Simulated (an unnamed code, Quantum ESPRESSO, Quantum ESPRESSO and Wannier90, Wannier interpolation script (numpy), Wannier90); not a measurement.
# MnPt3: anomalous Hall and Nernst conductivities from Wannier functions

Wanted: a Wannier model of MnPt3 with spin–orbit coupling, checked against the run, and its Hall response.

Method: PBE, plane waves, spinors with spin–orbit coupling; Wannier interpolation, in Quantum ESPRESSO and Wannier90.

## (1) Starting point

Symmetry: Pm-3m, No. 221, cubic system. The conventional cell has a = 3.900 Å, b = 3.900 Å, c = 3.900 Å, α = 90.00°, β = 90.00°, γ = 90.00°. Nearest to Mn lie 12 Pt at 2.76 Å. Pt has 4 Mn at 2.76 Å and 8 Pt at 2.76 Å nearest. Farther neighbours are not listed.

The cell is taken from the Crystallography Open Database. 

## (2) SCF on spinors

Without spin–orbit coupling the anomalous Hall conductivity of a collinear magnet vanishes, so the run uses two-component states. It also sets the energy scale for the windows of the Wannier step. With the coupling on, the direction of the moments lowers the symmetry and decides which components may be finite.

Starting order: parallel moments, majority spin along (0.71, 0.71, 0.00).

Contents of scf.in:

```
&control
  calculation = 'scf', prefix = 'w', outdir = './tmp', pseudo_dir = './pseudo'
/
&system
  ibrav = 0, nat = 4, ntyp = 2
  ecutwfc = 82
  occupations = 'smearing', smearing = 'fd', degauss = 0.003675
  nbnd = 107
  noncolin = .true., lspinorb = .true.
  starting_magnetization(1) = 0.350, angle1(1) = 90.0000, angle2(1) = 45.0000
/
&electrons
  conv_thr = 1e-09, mixing_beta = 0.4, mixing_mode = 'plain', electron_maxstep = 100
/
CELL_PARAMETERS angstrom
 3.90000000 0.00000000 0.00000000
 0.00000000 3.90000000 0.00000000
 0.00000000 0.00000000 3.90000000
ATOMIC_SPECIES
 Mn 1.0 Mn.upf
 Pt 1.0 Pt.upf
ATOMIC_POSITIONS crystal
 Mn 0.00000000 0.00000000 0.00000000
 Pt 0.00000000 0.50000000 0.50000000
 Pt 0.50000000 0.00000000 0.50000000
 Pt 0.50000000 0.50000000 0.00000000
K_POINTS automatic
 6 6 6 0 0 0
```

On the command line:

```bash
$ OMP_NUM_THREADS=1 mpirun -n 8 pw.x -nk 8 -in scf.in > scf.out
```

The log of the run:

```text
[excerpt: banner, timings and solver notes left out]
Program PWSCF v.7.5 starts
     bravais-lattice index     =            0
     lattice parameter (alat)  =       7.3699  a.u.
     unit-cell volume          =     400.3045 (a.u.)^3
     number of atoms/cell      =            4
     number of atomic types    =            2
     number of electrons       =        69.00
     number of Kohn-Sham states=          107
     kinetic-energy cutoff     =      82.0000  Ry
     charge density cutoff     =     328.0000  Ry
     scf convergence threshold =      1.0E-09
     mixing beta               =       0.4000
     number of iterations used =            8  plain     mixing
     Exchange-correlation= PBE
                           (   1   4   3   4   0   0   0)
     Noncollinear calculation with spin-orbit
     celldm(1)=   7.369932  celldm(2)=   0.000000  celldm(3)=   0.000000
     celldm(4)=   0.000000  celldm(5)=   0.000000  celldm(6)=   0.000000
     crystal axes: (cart. coord. in units of alat)
               a(1) = (   1.000000   0.000000   0.000000 )
               a(2) = (   0.000000   1.000000   0.000000 )
               a(3) = (   0.000000   0.000000   1.000000 )
     reciprocal axes: (cart. coord. in units 2 pi/alat)
               b(1) = (  1.000000  0.000000  0.000000 )
               b(2) = (  0.000000  1.000000  0.000000 )
               b(3) = (  0.000000  0.000000  1.000000 )
     PseudoPot. # 1 for Mn read from file:
     ./pseudo/Mn.upf
     Pseudo is Norm-conserving + core correction, Zval = 15.0
     Generated using ONCVPSP code by D. R. Hamann
     PseudoPot. # 2 for Pt read from file:
     ./pseudo/Pt.upf
     Pseudo is Norm-conserving + core correction, Zval = 18.0
     Generated using ONCVPSP code by D. R. Hamann
     atomic species   valence    mass     pseudopotential
     Mn               15.00     1.00000     Mn( 1.00)
     Pt               18.00     1.00000     Pt( 1.00)
      8 Sym. Ops., with inversion, found
   Cartesian axes
     site n.     atom                  positions (alat units)
         1        Mn     tau(   1) = (   0.0000000   0.0000000   0.0000000  )
         2        Pt     tau(   2) = (   0.0000000   0.5000000   0.5000000  )
         3        Pt     tau(   3) = (   0.5000000   0.0000000   0.5000000  )
         4        Pt     tau(   4) = (   0.5000000   0.5000000   0.0000000  )
     number of k points=    52  Fermi-Dirac smearing, width (Ry)=  0.0037
                       cart. coord. in units 2pi/alat
[... cut ...]
    23.1107  23.4194  23.5418  23.9460  24.0666  24.1162  24.9995  25.0860
    26.8922  27.4163  27.5787  28.2282  29.4737  29.8577  30.3076  31.1669
    36.7099  36.9026  37.0271  37.0346  37.0810  37.1477  37.3773  37.3991
    37.5748  38.1456  38.6102  38.6521  39.6794  39.9488  40.1795  40.2864
    40.4777  40.5440  41.3644
          k =-0.5000 0.5000 0.3333 (  4988 PWs)   bands (ev):
   -76.7035 -76.7015 -76.7015 -76.6193 -76.6181 -76.6181 -59.2792 -55.4733
   -41.9628 -41.9623 -41.9610 -41.9359 -41.9317 -41.9309 -28.6720 -28.2739
   -27.7583 -27.2138 -27.1603 -27.1595 -27.1266 -27.0176 -27.0045 -26.9804
   -26.9788 -26.8531 -26.8236 -26.8095 -26.7819 -24.4487 -24.0473 -23.7027
    14.8935  14.9024  14.9733  15.0409  15.0845  15.0872  15.1536  15.2853
    17.3195  17.3195  17.3734  17.3760  17.9721  18.1824  18.1945  18.3084
    18.3552  18.5238  18.5492  18.7203  18.7530  18.7624  19.3117  19.5198
    19.6361  19.6396  19.7338  19.8857  20.1284  20.2035  20.2634  20.8926
    21.0258  21.0325  21.1454  21.4994  21.5574  22.0360  22.2760  22.8267
    22.8545  22.8836  22.9134  23.5561  23.5774  23.8959  24.3376  24.5021
    27.6110  27.6386  27.9370  28.2577  28.2911  28.3480  29.3949  30.4159
    36.7010  36.8149  36.8262  36.8297  36.9546  36.9555  36.9686  36.9720
    38.7113  39.1536  39.3682  39.3823  39.8420  39.8910  40.1107  40.1331
    40.9980  41.0557  41.4248
     the Fermi energy is    21.7131 ev
!    total energy              =   -1002.79961780 Ry
     estimated scf accuracy    <          7.6E-10 Ry
     smearing contrib. (-TS)   =      -0.00242530 Ry
     internal energy E=F+TS    =   -1002.79719250 Ry
     The total energy is F=E-TS. E is the sum of the following terms:
     one-electron contribution =    -249.01718935 Ry
     hartree contribution      =     168.59548754 Ry
     xc contribution           =    -179.85142045 Ry
     ewald contribution        =    -742.52407023 Ry
     total magnetization       =     2.92     2.92    -0.00 Bohr mag/cell
     absolute magnetization    =     4.38 Bohr mag/cell
     convergence has been achieved in  14 iterations
     XML data file, charge density, pseudopotentials, collected wavefunctions
     Called by init_run:
     Called by electrons:
     Called by c_bands:
     Called by *egterg:
     Called by h_psi:
                                        0.00s GPU  (     413 calls)
     General routines
     Parallel routines
=------------------------------------------------------------------------------=
   JOB DONE.
=------------------------------------------------------------------------------=
=------------------------------------------------------------------------------=
   JOB DONE.
=------------------------------------------------------------------------------=
```

Wall time 9.4 min (8 MPI ranks of Arm Neoverse N1, shared host); 75 min of CPU time.

Read from the output:

| Quantity | Value |
| --- | --- |
| Fermi energy | 21.71 eV |
| magnetization | 2.92, 2.92, 0 μB |
| absolute magnetization | 4.38 μB |

Spin moment in the sphere by atom:

```csv
atom,x (μB),y (μB),z (μB),size
Mn1,2.67,2.67,0.00,3.77
Pt2,0.08,0.08,0.00,0.11
Pt3,0.08,0.08,0.00,0.11
Pt4,0.08,0.08,0.00,0.11
```

The run ends ferromagnetic, in the typed pattern.

## (3) Reference path

A path that lies mostly off the mesh serves as the test of the interpolation.

Contents of bands.in:

```
&control
  calculation = 'bands', prefix = 'w', outdir = './tmp', pseudo_dir = './pseudo', verbosity = 'low'
/
&system
  ibrav = 0, nat = 4, ntyp = 2
  ecutwfc = 82
  occupations = 'smearing', smearing = 'fd', degauss = 0.003675
  nbnd = 107
  noncolin = .true., lspinorb = .true.
  starting_magnetization(1) = 0.350, angle1(1) = 90.0000, angle2(1) = 45.0000
/
&electrons
  conv_thr = 1e-09, mixing_beta = 0.4, mixing_mode = 'plain', electron_maxstep = 100, diago_full_acc = .true.
/
CELL_PARAMETERS angstrom
 3.90000000 0.00000000 0.00000000
 0.00000000 3.90000000 0.00000000
 0.00000000 0.00000000 3.90000000
ATOMIC_SPECIES
 Mn 1.0 Mn.upf
 Pt 1.0 Pt.upf
ATOMIC_POSITIONS crystal
 Mn 0.00000000 0.00000000 0.00000000
 Pt 0.00000000 0.50000000 0.50000000
 Pt 0.50000000 0.00000000 0.50000000
 Pt 0.50000000 0.50000000 0.00000000
K_POINTS crystal_b
6
 0.00000000 0.00000000 0.00000000 10
 0.00000000 0.50000000 0.00000000 10
 0.50000000 0.50000000 0.00000000 10
 0.00000000 0.00000000 0.00000000 10
 0.50000000 0.50000000 0.50000000 10
 0.00000000 0.50000000 0.00000000 10
```

On the command line:

```bash
$ OMP_NUM_THREADS=1 mpirun -n 8 pw.x -nk 8 -in bands.in > bands.out
```

The log of the run:

```text
[excerpt: banner, timings and solver notes left out]
[banner, memory and clock lines left out]
     bravais-lattice index     =            0
     lattice parameter (alat)  =       7.3699  a.u.
     unit-cell volume          =     400.3045 (a.u.)^3
     number of atoms/cell      =            4
     number of atomic types    =            2
     number of electrons       =        69.00
     number of Kohn-Sham states=          107
     kinetic-energy cutoff     =      82.0000  Ry
     charge density cutoff     =     328.0000  Ry
     Exchange-correlation= PBE
[...]
19.7131  19.7144  19.7374  19.7827  19.8027  19.8339  19.8434  19.8473
    19.8957  20.4268  21.0494  21.1191  21.3989  22.2506  22.3648  22.6336
    22.6618  23.2069  23.4839  24.3159  28.4219  28.7696  29.1845  29.1978
    29.2152  29.4870  29.7378  29.8411  30.1471  30.1766  30.2646  30.4404
    32.0594  32.7190  33.6373  33.9381  37.1172  37.2147  38.1239  38.1612
    38.3829  38.4668  38.6588  38.8320  39.2678  39.4125  39.6123  39.6830
    40.0184  40.0441  41.7173
     XML data file, pseudopotentials, collected wavefunctions
                                        0.00s GPU  (     280 calls)
                                        0.00s GPU  (     280 calls)
```

Run time: 5.2 min. Hardware: 8 MPI ranks.

## (4) States on the Wannier mesh

This interface needs every point of a uniform mesh, without symmetry, and many empty states for the outer window.

Contents of nscf.in:

```
&control
  calculation = 'nscf', prefix = 'w', outdir = './tmp', pseudo_dir = './pseudo', verbosity = 'low'
/
&system
  ibrav = 0, nat = 4, ntyp = 2
  ecutwfc = 82
  occupations = 'smearing', smearing = 'fd', degauss = 0.003675
  nbnd = 178
  noncolin = .true., lspinorb = .true.
  starting_magnetization(1) = 0.350, angle1(1) = 90.0000, angle2(1) = 45.0000
  nosym = .true., noinv = .true.
/
&electrons
  conv_thr = 1e-09, mixing_beta = 0.4, mixing_mode = 'plain', electron_maxstep = 100, diago_full_acc = .true.
/
CELL_PARAMETERS angstrom
 3.90000000 0.00000000 0.00000000
 0.00000000 3.90000000 0.00000000
 0.00000000 0.00000000 3.90000000
ATOMIC_SPECIES
 Mn 1.0 Mn.upf
 Pt 1.0 Pt.upf
ATOMIC_POSITIONS crystal
 Mn 0.00000000 0.00000000 0.00000000
 Pt 0.00000000 0.50000000 0.50000000
 Pt 0.50000000 0.00000000 0.50000000
 Pt 0.50000000 0.50000000 0.00000000
K_POINTS crystal
64
 0.0000000000 0.0000000000 0.0000000000 0.01562500
 0.0000000000 0.0000000000 0.2500000000 0.01562500
 0.0000000000 0.0000000000 0.5000000000 0.01562500
 ... (the rest of the uniform mesh)
```

On the command line:

```bash
$ OMP_NUM_THREADS=1 mpirun -n 8 pw.x -nk 8 -in nscf.in > nscf.out
```

The log of the run:

```text
[excerpt: banner, timings and solver notes left out]
[banner, memory and clock lines left out]
     bravais-lattice index     =            0
     lattice parameter (alat)  =       7.3699  a.u.
     unit-cell volume          =     400.3045 (a.u.)^3
     number of atoms/cell      =            4
     number of atomic types    =            2
     number of electrons       =        69.00
     number of Kohn-Sham states=          178
     kinetic-energy cutoff     =      82.0000  Ry
     charge density cutoff     =     328.0000  Ry
[...]
56.4140  56.4827  56.6585  56.6615  58.0786  58.0928  58.3888  58.4370
    58.6092  58.6125  59.0644  59.6958  59.7088  59.9116  60.0227  60.1179
    61.4459  61.6183  61.6713  62.0443  62.1463  62.3266  63.2862  63.4486
    63.6935  63.8249  64.3083  64.3574  64.8750  65.0186  65.2179  65.4450
    65.9656  66.4499
     the Fermi energy is    21.5369 ev
     (compare with:    21.7131 eV, computed in scf)
     XML data file, pseudopotentials, collected wavefunctions
                                        0.00s GPU  (     321 calls)
                                        0.00s GPU  (     321 calls)
```

The job ended after 13 min (8 MPI ranks).

## (5) The interface to Wannier90

Overlaps between neighbouring points give spreads and the position operator; the spin matrices serve the spin current.

Contents of pw2wan.in:

```
&inputpp
  outdir = './tmp', prefix = 'w', seedname = 'w'
  write_mmn = .true., write_amn = .true., write_spn = .true., spn_formatted = .true.
/
```

On the command line:

```bash
$ OMP_NUM_THREADS=1 mpirun -n 8 pw2wannier90.x -in pw2wan.in > pw2wannier90.out
```

The log of the run:

```text
[excerpt: banner, timings and solver notes left out]
[banner, memory and clock lines left out]
     Reading nscf_save data
     ./tmp/w.save/
     IMPORTANT: XC functional enforced from input :
     Exchange-correlation= PBE
                           (   1   4   3   4   0   0   0)
     Any further DFT definition will be discarded
     Please, verify this is what you really want
     Reading collected, re-writing distributed wavefunctions
      Spin CASE ( non-collinear )
  Wannier mode is: standalone
  -----------------
  *** Reading nnkp
  -----------------
[...]
0.000000    0.000000    0.000000  1  1  1    1.000000
[... cut ...]
  *** Compute  A projections
  Number of local k points =       64
  AMN calculated
  ---------------
  *** Compute  M
  ---------------
  Number of local k points =       64
  MMN calculated
  ------------------
  *** Compute  Spin
  ------------------
  Number of local k points =       64
  SPIN calculated
  *** Orbital terms are not computed
  *** SHC terms are not computed
  ----------------
  *** Write bands
  ----------------
  *** Plot info is not printed
  *** Parity info is not printed
  ------------
  *** Stop pp
  ------------
     Internal routines:
     Internal routines:
```

It took 89 s on 8 MPI ranks; 12 min of CPU time.

## (6) Wannier90

The subspace is chosen for smoothness across the zone with the frozen states kept; with no localisation steps the functions are the projections of the trial orbitals on that subspace.

Contents of w.win:

```
num_wann = 72
num_bands = 146
exclude_bands = 1-32
dis_win_max = 64.56
dis_froz_max = 24.71
dis_num_iter = 40
dis_conv_tol = 1e-7
dis_mix_ratio = 0.8
num_iter = 0
conv_tol = 1e-6
conv_window = 4
num_print_cycles = 50
guiding_centres = true
spinors = true
spn_formatted = true
write_u_matrices = true
begin projections
f=0.000000,0.000000,0.000000:s;p;d
f=0.000000,0.500000,0.500000:s;p;d
f=0.500000,0.000000,0.500000:s;p;d
f=0.500000,0.500000,0.000000:s;p;d
end projections
begin unit_cell_cart
ang
 3.90000000 0.00000000 0.00000000
 0.00000000 3.90000000 0.00000000
 0.00000000 0.00000000 3.90000000
end unit_cell_cart
begin atoms_frac
Mn 0.00000000 0.00000000 0.00000000
Pt 0.00000000 0.50000000 0.50000000
Pt 0.50000000 0.00000000 0.50000000
Pt 0.50000000 0.50000000 0.00000000
end atoms_frac
mp_grid = 4 4 4
begin kpoints
 0.0000000000 0.0000000000 0.0000000000
 0.0000000000 0.0000000000 0.2500000000
 0.0000000000 0.0000000000 0.5000000000
 ... (the rest of the uniform mesh)
end kpoints
```

On the command line:

```bash
$ OMP_NUM_THREADS=1 mpirun -n 8 wannier90.x w > wannier90.out
```

The log of the run:

```text
[excerpt: banners, tables of k-points and intermediate centres left out]
                                    SYSTEM
                                    ------
                              Lattice Vectors (Ang)
                    a_1     3.900000   0.000000   0.000000
                    a_2     0.000000   3.900000   0.000000
                    a_3     0.000000   0.000000   3.900000
                   Unit Cell Volume:      59.31900  (Ang^3)
                        Reciprocal-Space Vectors (Ang^-1)
                    b_1     1.611073   0.000000   0.000000
                    b_2     0.000000   1.611073   0.000000
                    b_3     0.000000   0.000000   1.611073
 *----------------------------------------------------------------------------*
 |   Site       Fractional Coordinate          Cartesian Coordinate (Ang)     |
 +----------------------------------------------------------------------------+
 | mn   1   0.00000   0.00000   0.00000   |    0.00000   0.00000   0.00000    |
 | pt   1   0.00000   0.50000   0.50000   |    0.00000   1.95000   1.95000    |
 | pt   2   0.50000   0.00000   0.50000   |    1.95000   0.00000   1.95000    |
 | pt   3   0.50000   0.50000   0.00000   |    1.95000   1.95000   0.00000    |
 *----------------------------------------------------------------------------*
[... cut ...]
  WF centre and spread   54  (  1.950000,  0.000000,  1.950000 )     0.82019888
  WF centre and spread   55  (  1.950000,  1.950000,  0.000000 )     1.89733394
  WF centre and spread   56  (  1.950000,  1.950000,  0.000000 )     1.89733394
  WF centre and spread   57  (  1.950000,  1.950000,  0.000000 )     2.02855754
  WF centre and spread   58  (  1.950000,  1.950000,  0.000000 )     2.02855754
  WF centre and spread   59  (  1.950000,  1.950000, -0.000000 )     2.04305906
  WF centre and spread   60  (  1.950000,  1.950000,  0.000000 )     2.04305906
  WF centre and spread   61  (  1.950000,  1.950000,  0.000000 )     2.04305906
  WF centre and spread   62  (  1.950000,  1.950000,  0.000000 )     2.04305906
  WF centre and spread   63  (  1.950000,  1.950000, -0.000000 )     0.85756045
  WF centre and spread   64  (  1.950000,  1.950000, -0.000000 )     0.85756045
  WF centre and spread   65  (  1.950000,  1.950000, -0.000000 )     0.82016663
  WF centre and spread   66  (  1.950000,  1.950000,  0.000000 )     0.82016663
  WF centre and spread   67  (  1.950000,  1.950000,  0.000000 )     0.82016663
  WF centre and spread   68  (  1.950000,  1.950000, -0.000000 )     0.82016663
  WF centre and spread   69  (  1.950000,  1.950000, -0.000000 )     0.84198206
  WF centre and spread   70  (  1.950000,  1.950000,  0.000000 )     0.84198206
  WF centre and spread   71  (  1.950000,  1.950000,  0.000000 )     0.84462778
  WF centre and spread   72  (  1.950000,  1.950000, -0.000000 )     0.84462778
  Sum of centres and spreads ( 70.200000, 70.200000, 70.200000 )    93.41704731
         Spreads (Ang^2)       Omega I      =    53.591356077
        ================       Omega D      =     0.000725076
                               Omega OD     =    39.824966161
    Final Spread (Ang^2)       Omega Total  =    93.417047313
 Writing checkpoint file w.chk... done
 *---------------------------------------------------------------------------*
 |                               PLOTTING                                    |
 *---------------------------------------------------------------------------*
 *===========================================================================*
 *===========================================================================*
 All done: wannier90 exiting
```

Wannier90's subspace iteration was stopped at its cap, which is common practice; the check of the interpolation is the first test of the model.

Read from the output:

```yaml
gauge_invariant_spread: 53.59 Å²
diagonal_spread: 7.25e-4 Å²
off_diagonal_spread: 39.82 Å²
total_spread: 93.42 Å²
```

[end of part 1 of 3]

[Logs and program files are shortened in this print: banners, set-up blocks, solver, clock and traceback lines can be left out without a mark of their own.]

[Logs are printed without paths, hosts, clocks, repeated set-up lines and the standing remarks that a program may print on its own settings, such as how far it seeks lower states.]

[Hosts, paths, dates, database ids (printed as entryN), source tags and the programs' standing remarks are cut or masked in the printed files.]

[Where a cell is said to come from a database of computed structures, the database is the Materials Project.]

[Lattice constants of own cells that a recipe calls measured were typed without a cited source.]
